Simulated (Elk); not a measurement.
# FeP: spin-resolved bands and density of states

Wanted: the exchange-split electronic structure of FeP.

Main program and level: Elk 11.2.3 (patched build); PBE; all-electron APW+lo, Dirac cores, scalar-relativistic bands.

### Step 1. Starting point

The structure is orthorhombic, space group Pnma (No. 62). The conventional cell has a = 5.187 Å, b = 3.093 Å, c = 5.793 Å, α = 90.00°, β = 90.00°, γ = 90.00°. Fe has 6 P at 2.26 to 2.35 Å nearest. Nearest to P lie 6 Fe at 2.26 to 2.35 Å. Farther neighbours are not listed.

### Step 2. Ground-state run

Bands and densities of states are read from a converged potential, so the magnetic state comes first.

This is the lowest of the starts that converged (antiferro +-+-).

The last three numbers of an atom's line are a seed field in its sphere. It points against the wanted moment and shrinks by the factor reducebf each loop.

File elk.in:

```
tasks
  0

xctype
  20

rgkmax
  7.0

nempty
  8

swidth
  0.001837

reducebf
  0.5

epsengy
  1e-05

maxscl
  100

lmaxi
  3

spinpol
  .true.

sppath
  './'

avec
  9.80200940843 0.00000000000 0.00000000000
  0.00000000000 5.84492290347 0.00000000000
  0.00000000000 0.00000000000 10.94718343996

atoms
  2
  'Fe.in'
  4
  0.9950000000 0.7500000000 0.2000000000   0.000000 0.000000 -0.140000
  0.0050000000 0.2500000000 0.8000000000   0.000000 0.000000 0.140000
  0.5050000000 0.2500000000 0.7000000000   0.000000 0.000000 -0.140000
  0.4950000000 0.7500000000 0.3000000000   0.000000 0.000000 0.140000
  'P.in'
  4
  0.8100000000 0.7500000000 0.5700000000   0.000000 0.000000 0.000000
  0.1900000000 0.2500000000 0.4300000000   0.000000 0.000000 0.000000
  0.6900000000 0.2500000000 0.0700000000   0.000000 0.000000 0.000000
  0.3100000000 0.7500000000 0.9300000000   0.000000 0.000000 0.000000

ngridk
  8 12 6
```

Started as:

```
> OMP_NUM_THREADS=16 elk
```

Numbers of over 12 decimals in the logs are rounded to 6 here.

The program printed:

```text
Warning(init1): few empty states an atom for a second variation :    8.000000000
 they are its basis, with spin, DFT+U, afieldc (12 by default), in Hartree-Fock and RDMFT; 30 and more for pressures
Warning(gndstate): core states of species 2 leak from the muffin-tin :   0.8902367416E-03

--- INFO.OUT ---
┌─────────────────────────┐
│ Elk code version 11.2.3 │
└─────────────────────────┘

All units are atomic (Hartree, Bohr, etc.)

┌─────────────────────────────────────────────────┐
│ Ground-state run starting from atomic densities │
└─────────────────────────────────────────────────┘

Lattice vectors :
   9.802009408       0.000000000       0.000000000
   0.000000000       5.844922903       0.000000000
   0.000000000       0.000000000       10.94718344

Species : 1 (Fe)
 parameters loaded from : Fe.in
 name : iron
 nuclear charge    :   -26.00000000
 electronic charge :    26.00000000
 atomic mass :    101799.2075
 muffin-tin radius :    2.203996829
 number of radial points in muffin-tin :    993
 inner part over the whole radius :   0.9990664611E-02
 number on inner part of muffin-tin    :    699
 approximate nuclear radius :   0.7160107270E-04
 number of mesh points to nuclear radius :    333
 atomic positions (lattice), magnetic fields (Cartesian) :
  1 :   0.49500000  0.25000000  0.20000000    0.00000000  0.00000000 -0.14000000
  2 :  -0.49500000 -0.25000000 -0.20000000    0.00000000  0.00000000  0.14000000
  3 :   0.00500000 -0.25000000 -0.30000000    0.00000000  0.00000000 -0.14000000
  4 :  -0.00500000  0.25000000  0.30000000    0.00000000  0.00000000  0.14000000

Species : 2 (P)
 parameters loaded from : P.in
 name : phosphorus
 nuclear charge    :   -15.00000000
 electronic charge :    15.00000000
 atomic mass :    56461.71230
 muffin-tin radius :    2.020330426
 number of radial points in muffin-tin :    793
 inner part over the whole radius :   0.9862063047E-02
 number on inner part of muffin-tin    :    552
 approximate nuclear radius :   0.6081821256E-04
 number of mesh points to nuclear radius :    250
 atomic positions (lattice), magnetic fields (Cartesian) :
  1 :   0.31000000  0.25000000 -0.43000000    0.00000000  0.00000000  0.00000000
  2 :  -0.31000000 -0.25000000  0.43000000    0.00000000  0.00000000  0.00000000
  3 :   0.19000000 -0.25000000  0.07000000    0.00000000  0.00000000  0.00000000
  4 :  -0.19000000  0.25000000 -0.07000000    0.00000000  0.00000000  0.00000000

Total number of atoms per unit cell :    8
Total muffin-tin volume :    317.5537423
 ratio of muffin-tin to unit cell volume :   0.5063151675

Spin treatment :
 spin-polarised
 global magnetic field (Cartesian) :    0.000000000       0.000000000       0.000000000
 collinear magnetisation in z-direction

Number of Bravais lattice symmetries :    8
Number of crystal symmetries         :    8
Crystal has inversion symmetry
Real symmetric eigensolver will be used

k-point grid :      8    12     6
k-point offset :    0.000000000       0.000000000       0.000000000
k-point set is reduced with full crystal symmetry group
Total number of k-points :      140

Muffin-tin radius times maximum |G+k| :    7.000000000
 using average radius
Maximum |G+k| for APW functions       :    3.314137176
Maximum (1/2)|G+k|²                   :    5.491752612
Maximum |G| for potential and density :    12.00000000
Constant for pseudocharge density :    7
 order of it for each species :   14  14
 order of it for pair densities of each species (exact exchange by exxq0 0: 14) :   11   8
Radial integration step length :    1

G-vector grid sizes :     40    24    42
Number of G-vectors :    18319

Maximum angular momentum used for
 APW functions            :    8
 outer part of muffin-tin :    6
 inner part of muffin-tin :    3

Number of empty states         :     64
Total number of valence states :    214
Total number of core states    :     80

Third-order local-orbitals added for an l without core states : T
Total number of local-orbitals :    112

Exchange-correlation functional :     20     0     0
 Perdew-Burke-Ernzerhof, Phys. Rev. Lett. 77, 3865 (1996)
 gradient requirement :    1
 generalised gradient approximation (GGA)

Smearing type :    3
 Fermi-Dirac
Smearing width :   0.1837000000E-02
Effective electronic temperature (K) :    580.0787206

Mixing type :    3
 Broyden mixing, J. Phys. A: Math. Gen. 17, L317 (1984)

Kohn-Sham potential initialised from atomic data

┌──────────────────────────────┐
│ Self-consistent loop started │
└──────────────────────────────┘

┌─────────────────┐
│ Loop number : 1 │
└─────────────────┘

Energies :
 Fermi                       :     0.283400
 sum of occupied eigenvalues :     -3703.0497770226
 electron kinetic            :      6532.6213756557
 core electron kinetic       :      5937.2202362337
 Coulomb                     :     -12676.859664771
 Coulomb potential           :     -9803.0077956470
 nuclear-nuclear             :     -1158.7732875430
 electron-nuclear            :     -13270.134907722
 Hartree                     :      1752.0485304947
 Madelung                    :     -7775.3557669473
 xc potential                :     -432.31181743278
 xc effective B-field        :    -0.236732
 external B-field            :      0.000000
 exchange                    :     -309.83990322767
 correlation                 :     -7.362863
 electron entropic           :    -0.24871586277420E-03
 total energy                :     -6461.4413043436
 (external B-field energy excluded from total)

Density of states at Fermi energy :    18.72534013
 (states/Hartree/unit cell)

Estimated indirect band gap :   0.1281912221E-02
 from k-point 18 to k-point 12
Estimated direct band gap   :   0.5200932309E-02
 at k-point 16

Charges :
 core                        :    80.00000000
 valence                     :    84.00000000
 interstitial                :    12.76094415
 muffin-tins (core leakage)
  species : 1 (Fe)
   atom 1                    :    25.02823698     ( -0.2209170695E-06)
   atom 2                    :    25.02823698     ( -0.2209170695E-06)
   atom 3                    :    25.02823698     ( -0.2209170695E-06)
   atom 4                    :    25.02823698     ( -0.2209170695E-06)
  species : 2 (P)
   atom 1                    :    12.78152699     (  0.9321668647E-03)
   atom 2                    :    12.78152699     (  0.9321668647E-03)
   atom 3                    :    12.78152699     (  0.9321668647E-03)
   atom 4                    :    12.78152699     (  0.9321668647E-03)
 total in muffin-tins        :    151.2390559
 total calculated charge     :    163.9966466
 total charge                :    164.0000000
 error                       :   0.3353381532E-02

Moments :
 interstitial                :   0.9676152924E-16
 muffin-tins
  species : 1 (Fe)
   atom 1                    :    1.681172681
   atom 2                    :   -1.681172681
   atom 3                    :    1.681172681
   atom 4                    :   -1.681172681
  species : 2 (P)
   atom 1                    :   0.6278651714E-02
   atom 2                    :  -0.6278651714E-02
   atom 3                    :   0.6278651714E-02
   atom 4                    :  -0.6278651714E-02
 total in muffin-tins        :    0.000000000
 total moment                :   0.9676152924E-16

[... earlier loops left out ...]

┌──────────────────┐
│ Loop number : 18 │
└──────────────────┘

Energies :
 Fermi                       :     0.405365
 sum of occupied eigenvalues :     -3684.2223679524
 electron kinetic            :      6533.4126358135
 core electron kinetic       :      5937.2699218513
 Coulomb                     :     -12676.245374071
 Coulomb potential           :     -9806.7439518767
 nuclear-nuclear             :     -1158.7732875430
 electron-nuclear            :     -13265.025178587
 Hartree                     :      1747.5530920588
 Madelung                    :     -7772.8733981327
 xc potential                :     -410.83482987439
 xc effective B-field        :    -0.56224393175542E-01
 external B-field            :      0.000000
 exchange                    :     -309.57398082439
 correlation                 :     -7.365952
 electron entropic           :    -0.62953609869492E-03
 total energy                :     -6459.7733004793
 (external B-field energy excluded from total)

Density of states at Fermi energy :    52.10784792
 (states/Hartree/unit cell)

Estimated indirect band gap :   0.8295634552E-03
 from k-point 25 to k-point 41
Estimated direct band gap   :   0.2056378571E-02
 at k-point 17

Charges :
 core                        :    80.00000000
 valence                     :    84.00000000
 interstitial                :    12.81471755
 muffin-tins (core leakage)
  species : 1 (Fe)
   atom 1                    :    24.89915782     ( -0.2209178405E-06)
   atom 2                    :    24.89915782     ( -0.2209178405E-06)
   atom 3                    :    24.89915782     ( -0.2209178405E-06)
   atom 4                    :    24.89915782     ( -0.2209178405E-06)
  species : 2 (P)
   atom 1                    :    12.89716279     (  0.8902367416E-03)
   atom 2                    :    12.89716279     (  0.8902367416E-03)
   atom 3                    :    12.89716279     (  0.8902367416E-03)
   atom 4                    :    12.89716279     (  0.8902367416E-03)
 total in muffin-tins        :    151.1852825
 total calculated charge     :    163.9967612
 total charge                :    164.0000000
 error                       :   0.3238822264E-02

Moments :
 interstitial                :  -0.1640436531E-16
 muffin-tins
  species : 1 (Fe)
   atom 1                    :   0.7264616687
   atom 2                    :  -0.7264616687
   atom 3                    :   0.7264616687
   atom 4                    :  -0.7264616687
  species : 2 (P)
   atom 1                    :  -0.2080648678E-03
   atom 2                    :   0.2080648678E-03
   atom 3                    :  -0.2080648678E-03
   atom 4                    :   0.2080648678E-03
 total in muffin-tins        :    0.000000000
 total moment                :  -0.1640436531E-16

┌──────────────────────────────┐
│ Self-consistent loop stopped │
└──────────────────────────────┘

Warning : core states of species 2 leak from the muffin-tin :   0.8902367416E-03

Wrote STATE.OUT
```

Wall time 8.3 min (16 threads of Arm Neoverse V1, shared host); peak memory 1.9 GiB.

Spin moment in the muffin-tin sphere by atom:

```tsv
atom	spin moment in the muffin-tin sphere (μB)
Fe1	0.726
Fe2	-0.726
Fe3	0.726
Fe4	-0.726
P5	0.000
P6	0.000
P7	0.000
P8	0.000
```

Read from the output:

| Property | Result |
| --- | --- |
| density of states at the Fermi level | 1.915 states/eV/cell |
| moment between the spheres | 0 μB |
| magnetization | 0 μB |
| final state | antiferromagnetic |

### Step 3. Bands and density of states

The potential is kept. Point names follow a standard table for this cell's lattice and can differ from other conventions. The density of states is interpolated from the levels on the mesh (so its value at the Fermi level can differ from the smeared one of the ground-state run), and the bands are solved anew along a path of special points.

File elk.in:

```
tasks
  10
  20
  15

xctype
  20

rgkmax
  7.0

nempty
  8

swidth
  0.001837

reducebf
  0.5

epsengy
  1e-05

maxscl
  100

lmaxi
  3

spinpol
  .true.

sppath
  './'

avec
  9.80200940843 0.00000000000 0.00000000000
  0.00000000000 5.84492290347 0.00000000000
  0.00000000000 0.00000000000 10.94718343996

atoms
  2
  'Fe.in'
  4
  0.9950000000 0.7500000000 0.2000000000   0.000000 0.000000 -0.000140
  0.0050000000 0.2500000000 0.8000000000   0.000000 0.000000 0.000140
  0.5050000000 0.2500000000 0.7000000000   0.000000 0.000000 -0.000140
  0.4950000000 0.7500000000 0.3000000000   0.000000 0.000000 0.000140
  'P.in'
  4
  0.8100000000 0.7500000000 0.5700000000   0.000000 0.000000 0.000000
  0.1900000000 0.2500000000 0.4300000000   0.000000 0.000000 0.000000
  0.6900000000 0.2500000000 0.0700000000   0.000000 0.000000 0.000000
  0.3100000000 0.7500000000 0.9300000000   0.000000 0.000000 0.000000

ngridk
  8 12 6

wplot
  300 60 1
  -0.35000 0.25000

plot1d
  7 84
  0.00000000 0.00000000 0.00000000
  0.00000000 -0.50000000 0.00000000
  -0.50000000 -0.50000000 0.00000000
  -0.50000000 0.00000000 0.00000000
  0.00000000 0.00000000 0.00000000
  0.00000000 0.00000000 -0.50000000
  0.00000000 -0.50000000 -0.50000000
```

Started as:

```
> OMP_NUM_THREADS=16 elk
```

The program printed:

```text
┌─────────────────────────────────┐
│ Elk code version 11.2.3 started │
└─────────────────────────────────┘

Info(readinput): the functional depends on the density's gradient
 muffin-tin radial points multiplied by    2.00000
 (not where nrmtscf is given)

┌───────────────────┐
│ Current task : 10 │
└───────────────────┘
Info(checkmt): changed muffin-tin radius of species 1 (Fe) from   2.4000 to   2.2040
Info(checkmt): changed muffin-tin radius of species 2 (P) from   2.2000 to   2.0203

Info(findsymcrys): atomic basis shift (lattice) :
  0.5000000000      0.5000000000       0.000000000
See GEOMETRY.OUT for new atomic positions

Info(writedos):
 Total density of states written to TDOS.OUT

 Partial density of states written to PDOS_Sss_Aaaaa.OUT
 for all species and atoms

 Spin-quantisation axis :    0.000000000       0.000000000       1.000000000

 Eigenvalues of a random matrix symmetrised with the site
 symmetries in the Yₗₘ basis written to ELMIREP.OUT for all
 species and atoms. Degenerate eigenvalues correspond to
 irreducible representations of each site symmetry group

 Interstitial density of states written to IDOS.OUT

 Fermi energy is at zero in plots

 DOS units are states/Hartree/unit cell

┌───────────────────┐
│ Current task : 20 │
└───────────────────┘

Info(bandstr):
 Band structure plot written to BAND.OUT

 Fermi energy is at zero in plot

 Vertex location lines written to BANDLINES.OUT

┌───────────────────┐
│ Current task : 15 │
└───────────────────┘

Warning(init1): few empty states an atom for a second variation :    8.000000000
 they are its basis, with spin, DFT+U, afieldc (12 by default), in Hartree-Fock and RDMFT; 30 and more for pressures

Info(writelsj):
 muffin-tin L, S and J expectation values written to LSJ.OUT

┌──────────────────┐
│ Elk code stopped │
└──────────────────┘
```

Run time: 2.8 min. Hardware: 16 threads; peak memory 2.9 GiB.

Electronic bands along the path, in eV, zero at the Fermi level; # counts the bands kept:

```tsv
point	up #20	up #21	up #22	up #23	down #20	down #21	down #22	down #23
Γ	-0.59	-0.58	-0.20	-0.15	-0.59	-0.58	-0.20	-0.15
0.47 of the way	-0.52	-0.28	-0.06	-0.05	-0.52	-0.28	-0.06	-0.05
X	-0.74	-0.70	-0.70	0.49	-0.74	-0.70	-0.70	0.49
0.55 of the way	-0.65	-0.46	-0.46	0.47	-0.65	-0.46	-0.46	0.47
S	-0.45	-0.33	-0.33	0.47	-0.45	-0.33	-0.33	0.47
0.47 of the way	-0.53	-0.06	-0.05	0.42	-0.53	-0.06	-0.05	0.42
Y	-0.44	-0.37	-0.36	0.76	-0.44	-0.37	-0.36	0.76
0.45 of the way	-0.49	-0.34	-0.17	0.43	-0.49	-0.34	-0.17	0.43
Γ	-0.59	-0.58	-0.20	-0.15	-0.59	-0.58	-0.20	-0.15
halfway	-0.58	-0.37	-0.36	0.40	-0.58	-0.37	-0.36	0.40
Z	-0.71	-0.45	-0.45	1.05	-0.71	-0.45	-0.45	1.05
0.47 of the way	-0.69	-0.39	-0.39	0.65	-0.69	-0.39	-0.39	0.65
U	-0.75	-0.59	-0.59	0.48	-0.75	-0.59	-0.59	0.48
```

The density of states has structure finer than the step of the table below, so its rows give means over 0.5 eV, whole bins alone (the curve runs from -9.52 to 6.75 eV). Peaks (eV: height): up = down -3.21: 6.00, -1.69: 4.77, -0.98: 4.74, -0.54: 7.05; Fe1 d up -2.07: 1.16, -1.69: 1.06, -0.98: 1.18, -0.54: 1.39; Fe1 d down -1.58: 0.812, -0.98: 0.816, -0.60: 1.71, 0.49: 1.36; P5 p up -3.81: 0.253, -3.48: 0.336, 3.10: 0.210, 4.08: 0.183; P5 p down -3.86: 0.246, -3.48: 0.280, 3.10: 0.225, 4.08: 0.185.

Density of states against energy, zero at the Fermi level; means over each step; values in states/eV/cell:

```tsv
energy (eV)	up = down	Fe1 d up	Fe1 d down	P5 p up	P5 p down
-8.5	0	0	0	0	0
-8.0	0.00246	6.2e-5	5.5e-5	1.6e-4	1.6e-4
-7.5	0.594	0.0170	0.0145	0.0412	0.0415
-7.0	1.71	0.0536	0.0436	0.121	0.123
-6.5	1.75	0.0670	0.0538	0.124	0.124
-6.0	1.56	0.0808	0.0627	0.110	0.110
-5.5	1.36	0.0799	0.0588	0.0950	0.0950
-5.0	1.80	0.130	0.0908	0.122	0.126
-4.5	2.18	0.192	0.123	0.142	0.153
-4.0	3.18	0.396	0.219	0.191	0.205
-3.5	4.23	0.515	0.412	0.261	0.214
-3.0	4.25	0.633	0.452	0.168	0.172
-2.5	2.51	0.474	0.329	0.0590	0.0579
-2.0	3.71	0.880	0.502	0.0404	0.0377
-1.5	3.93	0.862	0.678	0.0302	0.0383
-1.0	3.93	0.966	0.687	0.0171	0.0242
-0.5	6.29	1.29	1.44	0.0289	0.0334
0.0	1.32	0.234	0.320	0.0137	0.0119
0.5	2.41	0.208	0.790	0.0296	0.0334
1.0	2.53	0.401	0.570	0.0497	0.0558
1.5	2.40	0.357	0.444	0.0720	0.0798
2.0	2.72	0.343	0.457	0.112	0.0967
2.5	1.70	0.187	0.228	0.0984	0.0851
3.0	2.71	0.264	0.354	0.167	0.165
3.5	2.16	0.183	0.252	0.152	0.157
4.0	2.24	0.177	0.247	0.174	0.178
4.5	0.759	0.0571	0.0810	0.0640	0.0661
5.0	0.104	0.00554	0.00645	0.00558	0.00581
5.5	0.424	0.0133	0.0164	0.00621	0.00568
6.0	1.22	0.0425	0.0501	0.0216	0.0214
```

### Step 4. Results

```yaml
state: antiferromagnetic
largest_moment: 0.726 μB
```

**Reading.** Right at the Fermi level (the table gives means over its steps) the density of states is 0.68 states/eV a cell for spin up and 0.68 for spin down. Within the window shown, the centres of the Fe1 d states of the two spins lie 0.66 eV apart, a rough measure of the splitting of the spins. The state is the lowest of the starts that converged. These are Kohn–Sham levels without spin–orbit coupling.

[Logs and program files are shortened in this print: banners, set-up blocks, solver, clock and traceback lines can be left out without a mark of their own.]

[Logs are printed without paths, hosts, clocks, repeated set-up lines and the standing remarks that a program may print on its own settings, such as how far it seeks lower states.]

[Hosts, paths, dates, database ids (printed as entryN), source tags and the programs' standing remarks are cut or masked in the printed files.]

[Where a cell is said to come from a database of computed structures, the database is the Materials Project.]
